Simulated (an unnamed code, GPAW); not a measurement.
# Zn3RhN (model structure): what the settings do to the optical spectrum, part 2 of 2

Aim: to see which settings the spectrum of Zn3RhN (model structure) depends on. The cell was made here by substitution or stacking, whether or not such a phase is known. It was built so: All Ir replaced by Rh and Mn replaced by Zn in the Pm-3m structure of Mn3IrN. The cell is first relaxed with the unnamed code.

GPAW 26.7.0; DFT, PBE, plane-wave PAW (GPAW data sets), scalar-relativistic, RPA, optical limit.

So far. Step 5 (Dielectric function, RPA): The Im ε, E ∥ x has a distinct peak at 0.944 eV.  Step 6 (Carrier damping, 0.4 eV): The Im ε (base run) has a distinct peak at 0.944 eV. 

**7. Another setting tried**

In this try the input is made faulty on purpose, to show what that does.

File df.py:

```python
from gpaw.response.df import DielectricFunction

df = DielectricFunction('full.gpw', frequencies={'type': 'nonlinear', 'domega0': 0.03, 'omega2': 8},
                        ecut=80,
                        eta=0.15,
                        nbands=52,
                        rate=0.1,
                        intraband=False,
                        txt='df.txt')
for direction in ['x']:
    df.get_dielectric_function(xc='RPA', direction=direction, filename=f'df_{direction}.csv')
```

Command:

```bash
> OMP_NUM_THREADS=1 python df.py
```

The program printed:

```text
Using integrator: PointIntegrator
NonLinearFrequencyDescriptor(from 0.000 to 70.925 eV, 507 points)
Nonperiodic BCs:  [False False False]
Using integrator: PointIntegrator
NonLinearFrequencyDescriptor(from 0.000 to 70.925 eV, 507 points)
Nonperiodic BCs:  [False False False]

Calculating chi0 body with:
    Ground state adapter containing:
    Number of spins: 1
    Number of kpoints: 512
    Number of irreducible kpoints: 35
    Number of completely occupied states: 25
    Number of partially occupied states: 30

    Linear response parametrization:
    q_c: [0.0, 0.0, 0.0]
    Number of frequency points: 507
    Planewave cutoff: 80.0
    Number of bands: 52
    Number of planewaves: 93
    Broadening (eta): 0.15

Integrating chi0 body.

Symmetries of q_c:
    Direct symmetries (Uq -> q): 48
    Indirect symmetries (TUq -> q): 0
In total 48 allowed symmetries.

35 groups of equivalent kpoints. 93.1640625% reduction.

Integral kind: spectral function

Calculating chi0 optical extensions with:
    Ground state adapter containing:
    Number of spins: 1
    Number of kpoints: 512
    Number of irreducible kpoints: 35
    Number of completely occupied states: 25
    Number of partially occupied states: 30

    Linear response parametrization:
    Number of frequency points: 507
    Planewave cutoff: 80.0
    Number of bands: 52
    Number of planewaves: 93
    Broadening (eta): 0.15
Integrating chi0 head and wings.

Symmetries of q_c:
    Direct symmetries (Uq -> q): 48
    Indirect symmetries (TUq -> q): 0
In total 48 allowed symmetries.

35 groups of equivalent kpoints. 93.1640625% reduction.

Integral kind: spectral function wings
```

The run finished. A setting was moved off its sound value on purpose, so it serves as a test and not as the result.

The fault put into the input: the carriers' term left out of a metal.

The base run's input doesn't have this fault.

The Im ε has structure finer than the step of the table below, so its rows give means over 0.5 eV, whole bins alone (the curve runs from 0.305 to 15.0 eV). Peaks (eV: height): sound run 0.94: 52.1; this run 0.94: 49.1.

The runs together. The Im ε by photon energy; means over each step:

| photon energy (eV) | sound run | this run |
| --- | --- | --- |
| 1.0 | 47.9 | 45.0 |
| 1.5 | 28.0 | 27.2 |
| 2.0 | 19.0 | 18.7 |
| 2.5 | 13.9 | 13.7 |
| 3.0 | 7.87 | 7.78 |
| 3.5 | 6.27 | 6.21 |
| 4.0 | 6.07 | 6.03 |
| 4.5 | 7.51 | 7.49 |
| 5.0 | 7.79 | 7.77 |
| 5.5 | 6.78 | 6.76 |
| 6.0 | 4.93 | 4.92 |
| 6.5 | 3.83 | 3.82 |
| 7.0 | 4.57 | 4.57 |
| 7.5 | 4.80 | 4.79 |
| 8.0 | 4.04 | 4.03 |
| 8.5 | 3.82 | 3.81 |
| 9.0 | 2.91 | 2.91 |
| 9.5 | 2.36 | 2.36 |
| 10.0 | 2.15 | 2.15 |
| 10.5 | 2.22 | 2.22 |
| 11.0 | 1.63 | 1.62 |
| 11.5 | 1.44 | 1.44 |
| 12.0 | 1.24 | 1.24 |
| 12.5 | 1.40 | 1.40 |
| 13.0 | 1.33 | 1.33 |
| 13.5 | 1.37 | 1.37 |
| 14.0 | 1.40 | 1.40 |
| 14.5 | 1.25 | 1.25 |

**8. Fewer bands**

Against step 5, at the same geometry, the band count changes.

How many empty bands does the window need?

df.py, as its differences from that of step 7:

```diff
@@ -5,5 +5,4 @@
                         eta=0.15,
-                        nbands=52,
+                        nbands=36,
                         rate=0.1,
-                        intraband=False,
                         txt='df.txt')
```

Command:

```bash
> OMP_NUM_THREADS=1 python df.py
```

The program printed:

```text
Using integrator: PointIntegrator
NonLinearFrequencyDescriptor(from 0.000 to 58.017 eV, 484 points)
Nonperiodic BCs:  [False False False]
Using integrator: PointIntegrator
NonLinearFrequencyDescriptor(from 0.000 to 58.017 eV, 484 points)
Nonperiodic BCs:  [False False False]
Using integrator: PointIntegrator

Calculating chi0 body with:
    Ground state adapter containing:
    Number of spins: 1
    Number of kpoints: 512
    Number of irreducible kpoints: 35
    Number of completely occupied states: 25
    Number of partially occupied states: 30

[...]
Integral kind: spectral function wings

Calculating drude chi0 with:
    Number of frequency points:484
    Plasma frequency decay rate: 0.1 eV

    Ground state adapter containing:
    Number of spins: 1
    Number of kpoints: 512
    Number of irreducible kpoints: 35
    Number of completely occupied states: 25
    Number of partially occupied states: 30

Symmetries of q_c:
    Direct symmetries (Uq -> q): 48
    Indirect symmetries (TUq -> q): 0
In total 48 allowed symmetries.

35 groups of equivalent kpoints. 93.1640625% reduction.

Integral kind: intraband
Plasma frequency:
[[3.57+0.j 0.  -0.j 0.  +0.j]
 [0.  -0.j 3.57+0.j 0.  +0.j]
 [0.  +0.j 0.  +0.j 3.57+0.j]]
```

The runs together. Table of Im ε by photon energy; read off at these points:

| photon energy (eV) | base run | fewer bands |
| --- | --- | --- |
| 0.5 | 64.3 | 64.0 |
| 1.0 | 51.2 | 50.9 |
| 1.5 | 25.4 | 25.5 |
| 2.0 | 17.8 | 18.1 |
| 2.5 | 14.4 | 14.6 |
| 3.0 | 7.44 | 7.48 |
| 3.5 | 6.09 | 6.12 |
| 4.0 | 6.13 | 6.18 |
| 4.5 | 7.66 | 7.75 |
| 5.0 | 7.90 | 8.00 |
| 5.5 | 6.98 | 7.00 |
| 6.0 | 4.82 | 4.85 |
| 6.5 | 3.73 | 3.72 |
| 7.0 | 4.82 | 4.79 |
| 7.5 | 4.88 | 4.89 |
| 8.0 | 3.89 | 3.96 |
| 8.5 | 4.01 | 4.11 |
| 9.0 | 2.90 | - |
| 9.5 | 2.42 | - |
| 10.0 | 2.12 | - |
| 10.5 | 2.36 | - |
| 11.0 | 1.63 | - |
| 11.5 | 1.48 | - |
| 12.0 | 1.22 | - |
| 12.5 | 1.40 | - |
| 13.0 | 1.27 | - |
| 13.5 | 1.35 | - |
| 14.0 | 1.42 | - |
| 14.5 | 1.27 | - |

The Im ε (base run) has a distinct peak at 0.944 eV. 

**9. What came out**

In words: The carriers' damping of 0.1 eV is typed, not computed; it shapes the response at the lowest energies. The cell grew by 39 % in the relaxation, which can come from the guessed start or, where layers or molecules are weakly bound, from the missing dispersion term; a larger cell lowers ε. In this version of GPAW the matrix elements of the optical limit are incomplete, which can lower ε − 1 by up to a tenth where first-row anions or d states rule, and shift it by more in d metals. GPAW's carrier term has the form −ωp²/(ω + i·rate)², which damps like twice the rate and fails at low energy, so the curves leave the lowest energies out. In the base run the sum runs over mesh points 0.19 Å⁻¹ apart with no interpolation, so peaks are partly noise of the mesh, and the Drude plasma energy, a sum over the Fermi surface, isn't converged.

[Machine, clock and banner lines and Python warnings are left out of the logs.]

[Logs are printed without paths, hosts, clocks, repeated set-up lines and the standing remarks that a program may print on its own settings, such as how far it seeks lower states.]

[Hosts, paths, dates, database ids (printed as entryN), source tags and the programs' standing remarks are cut or masked in the printed files.]
